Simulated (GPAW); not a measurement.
Ga2O3 (C2/m), treated twice.

Symmetry: C2/m, No. 12, monoclinic system. The conventional cell has a = 12.214 Å, b = 3.037 Å, c = 5.798 Å, α = 90.00°, β = 103.83°, γ = 90.00°. Ga has 4 O at 1.83 to 1.86 Å nearest. Nearest to Ga lie 6 O at 1.94 to 2.07 Å. Nearest to O lie 3 Ga at 1.83 to 1.94 Å. O has 4 Ga at 1.86 to 2.07 Å nearest. Nearest to O lie 3 Ga at 1.83 to 1.94 Å. Farther neighbours and most contacts between anions are not listed.

```cif
data_structure
_symmetry_space_group_name_H-M 'P 1'
_symmetry_Int_Tables_number 1
_cell_length_a 6.2930
_cell_length_b 6.2930
_cell_length_c 5.7981
_cell_angle_alpha 103.414
_cell_angle_beta 103.414
_cell_angle_gamma 27.928
_cell_volume 104.42
loop_
_atom_site_label
_atom_site_type_symbol
_atom_site_fract_x
_atom_site_fract_y
_atom_site_fract_z
_atom_site_occupancy
Ga1 Ga 0.09050 0.09050 0.79460 1
Ga2 Ga 0.90950 0.90950 0.20540 1
Ga3 Ga 0.65866 0.65866 0.31402 1
Ga4 Ga 0.34134 0.34134 0.68598 1
O5 O 0.16450 0.16450 0.10980 1
O6 O 0.83550 0.83550 0.89020 1
O7 O 0.17330 0.17330 0.56320 1
O8 O 0.82670 0.82670 0.43680 1
O9 O 0.49590 0.49590 0.25660 1
O10 O 0.50410 0.50410 0.74340 1
```

The cell and positions come from the Crystallography Open Database and are kept as given unless a step says otherwise.

The first (GPAW, G0W0 on PBE, PAW, 4×4×2 mesh, 311 bands, screening to 120 eV, Godby-Needs plasmon pole) moved the gap on the mesh from 2.43 eV to 4.52 eV.

**Question.** What gap does the second give (GPAW, one-shot PBE0 on PBE, PAW, 4×4×2 mesh, static)?

4.92 eV, that is +0.40 eV from the first. A hybrid holds a fixed share of exchange, and no screening is computed.

The 4×4×2 mesh is coarse for this cell, which bears on the long-range parts of exchange and screening.

Wall times in the study that this comes from, which may hold more runs than are used here (GPAW, Ga2O3, 10 atoms, cutoff 600 eV), all on 12 MPI ranks of Intel Xeon 6975P-C (Granite Rapids), shared host:

| run | level | k-mesh | bands | screening cutoff | frequencies | wall time |
| --- | --- | --- | --- | --- | --- | --- |
| SCF | PBE | 8×8×4 | – | – | – | 32 s |
| states at fixed density | PBE | 4×4×2 | 680 | – | – | 74 s |
| G0W0 | PBE | 4×4×2 | 311 | 120 eV | plasmon pole | 4.1 min |
| hybrid levels | PBE0 on PBE | 4×4×2 | – | – | – | 7.5 s |

Each time is that of one step. Some steps read the files of earlier runs, which need not all be listed here.

[Paths, hosts, dates, memory and timing lines, banners, echoed tables and standing remarks are left out of the program output.]

[Logs are printed without paths, hosts, clocks, repeated set-up lines and the standing remarks that a program may print on its own settings, such as how far it seeks lower states.]

[Runs of the session that timed out or met a known fault of the program may be left out.]

[Hosts, paths, dates, database ids (printed as entryN), source tags and the programs' standing remarks are cut or masked in the printed files.]
